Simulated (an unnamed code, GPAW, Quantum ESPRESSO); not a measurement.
# Angle-resolved view of the (001) face of hcp Zn (4-atom slab), part 5 of 7

Aim: the bands that angle-resolved photoemission would see on the (001) face of hcp Zn (4-atom slab), and the vacuum level.

unnamed code, Quantum ESPRESSO 7.5 and GPAW 26.7.0; DFT, PBE, plane-wave PAW, default files, scalar-relativistic (the session's first sound run).

So far, work function, upper face (eV): step 3 (relaxing the atoms, PBE) 3.85; step 4 (bands by layer, PBE) 4.14; step 6 (Quantum ESPRESSO: planar potential) 4.14.

### Step 8. Quantum ESPRESSO: bands

Level of this step: DFT, PBE, plane waves, ultrasoft GBRV pseudopotentials, scalar-relativistic (Quantum ESPRESSO).

The bands are solved at chosen points on the fixed potential, and their plane-wave coefficients give each state's share by layer.

Input file bands.in:

```
&control
  calculation = 'bands'
  prefix = 'pes'
  outdir = './tmp'
  pseudo_dir = './pp'
  verbosity = 'high'
/
&system
  ibrav = 0
  nat = 4
  ntyp = 1
  ecutwfc = 40.0
  ecutrho = 200.0
  occupations = 'smearing'
  nbnd = 48
  smearing = 'fd'
  degauss = 0.00367
/
&electrons
  conv_thr = 4e-09
  mixing_beta = 0.3
  electron_maxstep = 120
  mixing_mode = 'local-TF'
  diago_full_acc = .true.
/
ATOMIC_SPECIES
Zn 65.3800 zn_pbe_v1.uspp.F.UPF
CELL_PARAMETERS angstrom
 2.670000000 0.000000000 0.000000000
 -1.335000000 2.312287828 0.000000000
 0.000000000 0.000000000 23.449000000
ATOMIC_POSITIONS crystal
Zn 0.333333333 0.666666667 0.658834065
Zn 0.666666667 0.333333333 0.552944688
Zn 0.333333333 0.666666667 0.447055312
Zn 0.666666667 0.333333333 0.341165935
K_POINTS crystal
48
 0.33333333 0.33333333 0.00000000 1
 0.31666667 0.31666667 0.00000000 1
 0.30000000 0.30000000 0.00000000 1
 0.28333333 0.28333333 0.00000000 1
 0.26666667 0.26666667 0.00000000 1
 0.25000000 0.25000000 0.00000000 1
 ! [... 40 more points ...]
 0.36666667 0.26666667 0.00000000 1
 0.35000000 0.30000000 0.00000000 1
```

Launch:

```console
OMP_NUM_THREADS=1 mpirun -n 8 pw.x -nk 8 -in bands.in > bands.out
```

What it wrote:

```text
[banner, memory and clock lines left out]
Program PWSCF v.7.5 starts

          URL

     Atomic positions and unit cell read from directory:
     ./tmp/pes.save/

     Message from routine setup:
     using ibrav=0 with symmetry is DISCOURAGED, use correct ibrav instead

     G-vector sticks info

     bravais-lattice index     =            0
     lattice parameter (alat)  =       5.0456  a.u.
     unit-cell volume          =     976.9539 (a.u.)^3
     number of atoms/cell      =            4
     number of atomic types    =            1
     number of electrons       =        80.00
     number of Kohn-Sham states=           48
     kinetic-energy cutoff     =      40.0000  Ry
     charge density cutoff     =     200.0000  Ry
     Exchange-correlation= SLA  PW   PBE  PBE
                           (   1   4   3   4   0   0   0)

     celldm(1)=   5.045569  celldm(2)=   0.000000  celldm(3)=   0.000000
     celldm(4)=   0.000000  celldm(5)=   0.000000  celldm(6)=   0.000000

     crystal axes: (cart. coord. in units of alat)
               a(1) = (   1.000000   0.000000   0.000000 )
               a(2) = (  -0.500000   0.866025   0.000000 )
               a(3) = (   0.000000   0.000000   8.782397 )

     reciprocal axes: (cart. coord. in units 2 pi/alat)
               b(1) = (  1.000000  0.577350 -0.000000 )
               b(2) = (  0.000000  1.154701  0.000000 )
               b(3) = (  0.000000 -0.000000  0.113864 )

     PseudoPot. # 1 for Zn read from file:
     ./pp/zn_pbe_v1.uspp.F.UPF
     Pseudo is Ultrasoft, Zval = 20.0
     Generated by new atomic code, or converted to UPF format
     Using radial grid of  943 points,  6 beta functions with:
                l(1) =   0
                l(2) =   0
                l(3) =   1
                l(4) =   1
                l(5) =   2
                l(6) =   2
     Q(r) pseudized with  8 coefficients,  rinner =    1.100   1.100   1.100
                                                       1.100   1.100

     atomic species   valence    mass     pseudopotential
     Zn               20.00    65.38000     Zn( 1.00)

     12 Sym. Ops., with inversion, found

                                    s                        frac. trans.

      isym =  1     identity

 cryst.   s( 1) = (     1          0          0      )
                  (     0          1          0      )
                  (     0          0          1      )

 cart.    s( 1) = (  1.0000000  0.0000000  0.0000000 )
                  (  0.0000000  1.0000000  0.0000000 )
                  (  0.0000000  0.0000000  1.0000000 )

      isym =  2     180 deg rotation - cart. axis [1,0,0]

 cryst.   s( 2) = (     1          0          0      )
                  (    -1         -1          0      )
                  (     0          0         -1      )

 cart.    s( 2) = (  1.0000000  0.0000000  0.0000000 )
                  (  0.0000000 -1.0000000  0.0000000 )
                  (  0.0000000  0.0000000 -1.0000000 )

      isym =  3     120 deg rotation - cryst. axis [0,0,1]

 cryst.   s( 3) = (     0          1          0      )
                  (    -1         -1          0      )
                  (     0          0          1      )

 cart.    s( 3) = ( -0.5000000 -0.8660254  0.0000000 )
                  (  0.8660254 -0.5000000  0.0000000 )
                  (  0.0000000  0.0000000  1.0000000 )

      isym =  4     120 deg rotation - cryst. axis [0,0,-1]

 cryst.   s( 4) = (    -1         -1          0      )
                  (     1          0          0      )
                  (     0          0          1      )

 cart.    s( 4) = ( -0.5000000  0.8660254  0.0000000 )
                  ( -0.8660254 -0.5000000  0.0000000 )
                  (  0.0000000  0.0000000  1.0000000 )

      isym =  5     180 deg rotation - cryst. axis [0,1,0]

 cryst.   s( 5) = (    -1         -1          0      )
[...]
cart.    s( 5) = ( -0.5000000 -0.8660254  0.0000000 )
[...]
isym =  6     180 deg rotation - cryst. axis [1,1,0]

 cryst.   s( 6) = (     0          1          0      )
[...]
cart.    s( 6) = ( -0.5000000  0.8660254  0.0000000 )
[...]
isym =  7     inversion

 cryst.   s( 7) = (    -1          0          0      )
[...]
cart.    s( 7) = ( -1.0000000  0.0000000  0.0000000 )
[...]
isym =  8     inv. 180 deg rotation - cart. axis [1,0,0]

 cryst.   s( 8) = (    -1          0          0      )
[...]
cart.    s( 8) = ( -1.0000000  0.0000000  0.0000000 )
[...]
isym =  9     inv. 120 deg rotation - cryst. axis [0,0,1]

 cryst.   s( 9) = (     0         -1          0      )
[...]
cart.    s( 9) = (  0.5000000  0.8660254  0.0000000 )
[...]
isym = 10     inv. 120 deg rotation - cryst. axis [0,0,-1]

 cryst.   s(10) = (     1          1          0      )
[...]
cart.    s(10) = (  0.5000000 -0.8660254  0.0000000 )
[...]
isym = 11     inv. 180 deg rotation - cryst. axis [0,1,0]

 cryst.   s(11) = (     1          1          0      )
                  (     0         -1          0      )
                  (     0          0          1      )

 cart.    s(11) = (  0.5000000  0.8660254  0.0000000 )
                  (  0.8660254 -0.5000000  0.0000000 )
                  (  0.0000000  0.0000000  1.0000000 )

      isym = 12     inv. 180 deg rotation - cryst. axis [1,1,0]

 cryst.   s(12) = (     0         -1          0      )
                  (    -1          0          0      )
                  (     0          0          1      )

 cart.    s(12) = (  0.5000000 -0.8660254  0.0000000 )
                  ( -0.8660254 -0.5000000  0.0000000 )
                  (  0.0000000  0.0000000  1.0000000 )

   Cartesian axes

     site n.     atom                  positions (alat units)
         1        Zn     tau(   1) = (  -0.0000000   0.5773503   5.7861423  )
         2        Zn     tau(   2) = (   0.5000000   0.2886751   4.8561798  )
         3        Zn     tau(   3) = (  -0.0000000   0.5773503   3.9262172  )
         4        Zn     tau(   4) = (   0.5000000   0.2886751   2.9962547  )

   Crystallographic axes

     site n.     atom                  positions (cryst. coord.)
         1        Zn     tau(   1) = (  0.3333333  0.6666667  0.6588341  )
         2        Zn     tau(   2) = (  0.6666667  0.3333333  0.5529447  )
         3        Zn     tau(   3) = (  0.3333333  0.6666667  0.4470553  )
         4        Zn     tau(   4) = (  0.6666667  0.3333333  0.3411659  )

     number of k points=    48  Fermi-Dirac smearing, width (Ry)=  0.0037
[...]
cryst. coord.
[...]
k(   41) = (   0.4666667   0.0666667   0.0000000), wk =   0.0416667
        k(   42) = (   0.4500000   0.1000000   0.0000000), wk =   0.0416667
        k(   43) = (   0.4333333   0.1333333   0.0000000), wk =   0.0416667
        k(   44) = (   0.4166667   0.1666667   0.0000000), wk =   0.0416667
        k(   45) = (   0.4000000   0.2000000   0.0000000), wk =   0.0416667
        k(   46) = (   0.3833333   0.2333333   0.0000000), wk =   0.0416667
        k(   47) = (   0.3666667   0.2666667   0.0000000), wk =   0.0416667
        k(   48) = (   0.3500000   0.3000000   0.0000000), wk =   0.0416667

     Dense  grid:    46759 G-vectors     FFT dimensions: (  24,  24, 200)

     Smooth grid:    33425 G-vectors     FFT dimensions: (  24,  24, 180)

     The potential is recalculated from file :
     ./tmp/pes.save/charge-density

     negative rho (up, down):  5.431E-04 0.000E+00
     Starting wfcs are   52 randomized atomic wfcs

     Band Structure Calculation
     Davidson diagonalization with overlap

     Computing kpt #:     1  of     6 on this pool

     Computing kpt #:     2  of     6 on this pool

     Computing kpt #:     3  of     6 on this pool

     Computing kpt #:     4  of     6 on this pool

     Computing kpt #:     5  of     6 on this pool

     Computing kpt #:     6  of     6 on this pool

     ethr =  5.00E-12,  avg # of iterations = 33.1

     End of band structure calculation

          k = 0.3333 0.5774 0.0000 (  4197 PWs)   bands (ev):

  -123.2312-123.2312-123.0246-123.0246 -77.3897 -77.3893 -77.3893 -77.3884
   -77.3817 -77.3817 -77.1896 -77.1896 -77.1768 -77.1768 -77.1768 -77.1768
    -4.5421  -4.4613  -4.4613  -4.3670  -4.3525  -4.3525  -4.3383  -4.1608
    -4.1608  -4.0825  -3.9954  -3.9954  -3.9944  -3.9902  -3.9179  -3.8440
    -3.7181  -3.7181  -3.6432  -3.6432   3.6546   3.6546   3.8707   4.5437
     4.5437   4.8319   6.1704   6.2228   6.2228   7.5763   8.0351   8.0351

          k = 0.3167 0.5485 0.0000 (  4203 PWs)   bands (ev):

  -123.2312-123.2312-123.0246-123.0246 -77.3908 -77.3902 -77.3881 -77.3874
   -77.3819 -77.3816 -77.1896 -77.1896 -77.1781 -77.1781 -77.1754 -77.1754
    -4.5549  -4.4782  -4.4563  -4.3911  -4.3772  -4.3445  -4.2932  -4.1750
    -4.1668  -4.0680  -4.0331  -4.0328  -3.9643  -3.9527  -3.9028  -3.8379
    -3.7417  -3.6912  -3.6466  -3.6278   2.7937   3.6633   4.1642   4.3423
     4.7422   5.2868   5.5556   6.6601   6.6909   6.9324   8.2930   8.4833

          k = 0.3000 0.5196 0.0000 (  4199 PWs)   bands (ev):

  -123.2313-123.2312-123.0246-123.0246 -77.3917 -77.3912 -77.3867 -77.3860
   -77.3821 -77.3814 -77.1896 -77.1896 -77.1790 -77.1790 -77.1740 -77.1740
    -4.5786  -4.5093  -4.4725  -4.4024  -4.3964  -4.3305  -4.2574  -4.1976
    -4.1813  -4.0761  -4.0540  -4.0354  -3.9453  -3.9250  -3.8807  -3.8251
    -3.7660  -3.6750  -3.6239  -3.6002   1.9026   2.8034   4.1376   4.5982
     4.9366   5.7861   5.8563   6.1299   7.1738   7.2278   8.8223   8.8507

          k = 0.2833 0.4907 0.0000 (  4199 PWs)   bands (ev):

  -123.2313-123.2313-123.0247-123.0247 -77.3922 -77.3918 -77.3854 -77.3846
   -77.3823 -77.3812 -77.1897 -77.1897 -77.1796 -77.1796 -77.1725 -77.1725
[...]
k = 0.2667 0.4619 0.0000 (  4185 PWs)   bands (ev):

  -123.2314-123.2313-123.0248-123.0248 -77.3924 -77.3921 -77.3841 -77.3832
[...]
k = 0.2500 0.4330 0.0000 (  4215 PWs)   bands (ev):

  -123.2316-123.2314-123.0249-123.0249 -77.3922 -77.3920 -77.3835 -77.3820
[...]
k = 0.2333 0.4041 0.0000 (  4213 PWs)   bands (ev):

  -123.2317-123.2316-123.0250-123.0250 -77.3916 -77.3915 -77.3837 -77.3814
[...]
k = 0.2167 0.3753 0.0000 (  4205 PWs)   bands (ev):

  -123.2319-123.2317-123.0252-123.0252 -77.3906 -77.3906 -77.3840 -77.3813
[...]
k = 0.2000 0.3464 0.0000 (  4211 PWs)   bands (ev):

  -123.2321-123.2319-123.0254-123.0254 -77.3893 -77.3893 -77.3843 -77.3812
[...]
k = 0.1833 0.3175 0.0000 (  4191 PWs)   bands (ev):

  -123.2324-123.2321-123.0256-123.0256 -77.3878 -77.3877 -77.3846 -77.3812
[...]
k = 0.1667 0.2887 0.0000 (  4187 PWs)   bands (ev):

  -123.2326-123.2323-123.0258-123.0258 -77.3864 -77.3859 -77.3844 -77.3813
[...]
k = 0.1500 0.2598 0.0000 (  4167 PWs)   bands (ev):

  -123.2328-123.2325-123.0261-123.0261 -77.3862 -77.3840 -77.3830 -77.3812
[...]
k = 0.1333 0.2309 0.0000 (  4137 PWs)   bands (ev):

  -123.2331-123.2328-123.0263-123.0263 -77.3864 -77.3825 -77.3810 -77.3807
[...]
k = 0.1167 0.2021 0.0000 (  4133 PWs)   bands (ev):

  -123.2333-123.2330-123.0265-123.0265 -77.3868 -77.3820 -77.3790 -77.3788
[...]
k = 0.1000 0.1732 0.0000 (  4117 PWs)   bands (ev):

  -123.2335-123.2332-123.0267-123.0267 -77.3871 -77.3820 -77.3771 -77.3766
[...]
k = 0.0833 0.1443 0.0000 (  4113 PWs)   bands (ev):

  -123.2337-123.2334-123.0269-123.0269 -77.3874 -77.3821 -77.3752 -77.3747
[...]
k = 0.4667 0.3464 0.0000 (  4196 PWs)   bands (ev):

  -123.2316-123.2314-123.0249-123.0249 -77.3971 -77.3964 -77.3831 -77.3813
[...]
k = 0.4500 0.3753 0.0000 (  4187 PWs)   bands (ev):

  -123.2315-123.2314-123.0248-123.0248 -77.3966 -77.3960 -77.3830 -77.3814
[...]
k = 0.4333 0.4041 0.0000 (  4185 PWs)   bands (ev):

  -123.2315-123.2314-123.0248-123.0248 -77.3960 -77.3954 -77.3830 -77.3815
[...]
k = 0.4167 0.4330 0.0000 (  4191 PWs)   bands (ev):

  -123.2314-123.2313-123.0247-123.0247 -77.3952 -77.3946 -77.3829 -77.3820
[...]
k = 0.4000 0.4619 0.0000 (  4193 PWs)   bands (ev):

  -123.2314-123.2313-123.0247-123.0247 -77.3943 -77.3937 -77.3833 -77.3831
[...]
k = 0.3833 0.4907 0.0000 (  4199 PWs)   bands (ev):

  -123.2313-123.2312-123.0246-123.0246 -77.3933 -77.3926 -77.3849 -77.3842
[...]
k = 0.3667 0.5196 0.0000 (  4193 PWs)   bands (ev):

  -123.2313-123.2312-123.0246-123.0246 -77.3921 -77.3915 -77.3865 -77.3857
[...]
-4.1849  -4.0966  -4.0612  -4.0156  -3.9284  -3.8953  -3.8400  -3.8122
    -3.7265  -3.6729  -3.6427  -3.6203   2.8154   2.8712   3.7223   3.7292
     5.3317   5.3443   5.7492   6.7420   6.8292   7.2609   8.1397   9.4618

          k = 0.3500 0.5485 0.0000 (  4199 PWs)   bands (ev):

  -123.2312-123.2312-123.0246-123.0246 -77.3909 -77.3903 -77.3881 -77.3873
   -77.3819 -77.3816 -77.1896 -77.1896 -77.1781 -77.1781 -77.1753 -77.1753
    -4.5572  -4.4778  -4.4622  -4.4005  -4.3789  -4.3351  -4.2908  -4.1798
    -4.1643  -4.0655  -4.0408  -4.0400  -3.9578  -3.9438  -3.8957  -3.8361
    -3.7329  -3.6954  -3.6470  -3.6323   3.2465   3.2786   4.1098   4.1969
     4.7489   5.4447   5.7344   6.0084   7.1314   7.2267   7.6300   8.8467

     XML data file, pseudopotentials, collected wavefunctions

```

Hardware: 8 MPI ranks of Arm Neoverse V2, shared host.

A(k,E), total over k along the path and E. Zero: Fermi level.

Ten even steps from '0' (0.0 eV⁻¹) to '9' (18.7 eV⁻¹), each cell a mean:
```
110000000000000000000000000101
110000000000000000000010011001
100000000000000000000001110001
100000000000000000000000000011
000000000000000000000000000110
000000000000000000000000001010
000000000000000000000000011100
000000000000000000000001111000
000000000000000000000000110000
000000000000000000000000100000
000000000000000000000000000000
000000000000000000000000000000
000000000000000000000000000000
000000000000000000000000000000
000000000000000000000000000000
000000000000000000000000000000
000000000000000000000000000000
000000000000000000000000000000
000000100010001100100000000000
223333333334443333344566654322
988877789988888999987666667889
988888887777777776543333345789
```
Columns: k along the path (Å⁻¹) from 0 to 3.71; rows upwards: E (eV) from -7.7 to 1.82.

Peaks of A(k,E) at the labelled points: for each region the eleven nearest the zero at most, each over 6 % of that point's highest, and the highest may be left out; weight and spread sum the levels within three half widths or 0.3 eV, so near peaks share levels. Peaks of the spectral function, the first 40 of 68 rows:

```csv
point,weight on,E (eV),A (1/eV),weight near the peak,rms spread of levels (eV)
K,total,-7.58,21.81,10,0.142
K,total,-7.22,24.23,11,0.145
K,total,-6.92,16.11,7,0.127
K,total,0.44,8.443,3,0.102
K,total,0.64,5.122,3,0.102
K,total,1.32,8.395,3,0.136
K,total,1.6,4.658,3,0.136
K,top,-7.58,3.456,1.61,0.136
K,top,-7.22,9.959,3.794,0.123
K,top,-6.9,5.039,1.903,0.11
K,top,0.44,1.457,0.52,0.103
K,top,0.64,0.95,0.52,0.103
K,top,1.32,3.357,1.194,0.135
K,top,1.6,1.795,1.194,0.135
K,middle,-7.58,14.89,6.781,0.14
K,middle,-7.38,7.191,4.72,0.138
K,middle,-6.94,6.586,2.244,0.091
K,middle,0.44,5.53,1.961,0.101
K,middle,0.64,3.221,1.961,0.101
K,middle,1.32,1.682,0.611,0.139
K,middle,1.6,1.067,0.611,0.139
Γ,total,-7.48,21.9,10,0.131
Γ,total,-7.28,20.84,11,0.154
Γ,total,-7.06,15.83,12,0.193
Γ,total,-7,15.92,12,0.193
Γ,total,-6.82,18.89,9,0.163
Γ,total,-6.54,6.021,5,0.111
Γ,total,-4.5,4.057,1,0
Γ,total,-2.3,4.003,1,0
Γ,total,0.7,3.966,1,0
Γ,top,-7.28,8.367,2.551,0.087
Γ,top,-6.8,7.94,2.535,0.128
Γ,top,-6.54,2.043,2.207,0.098
Γ,top,-4.5,1.409,0.348,0
Γ,top,-2.3,1.515,0.379,0
Γ,top,0.7,1.446,0.365,0
Γ,middle,-7.5,16.46,4.848,0.075
Γ,middle,-7.04,10.49,3.725,0.087
Γ,middle,-6.54,1.935,0.586,0.136
Γ,middle,-4.5,1.239,0.303,0
```

Levels are drawn here with a half width of 0.08 eV, so heights of A(k,E) don't compare between steps with other widths.

[end of part 5 of 7]

[Logs are printed without paths, hosts, clocks, repeated set-up lines and the standing remarks that a program may print on its own settings, such as how far it seeks lower states.]

[Hosts, paths, dates, database ids (printed as entryN), source tags and the programs' standing remarks are cut or masked in the printed files.]

[Maps of the electrostatic potential energy from the unnamed code leave out the sawtooth potential of an applied field or a dipole correction, so their vacuum need not be flat; work functions include it.]
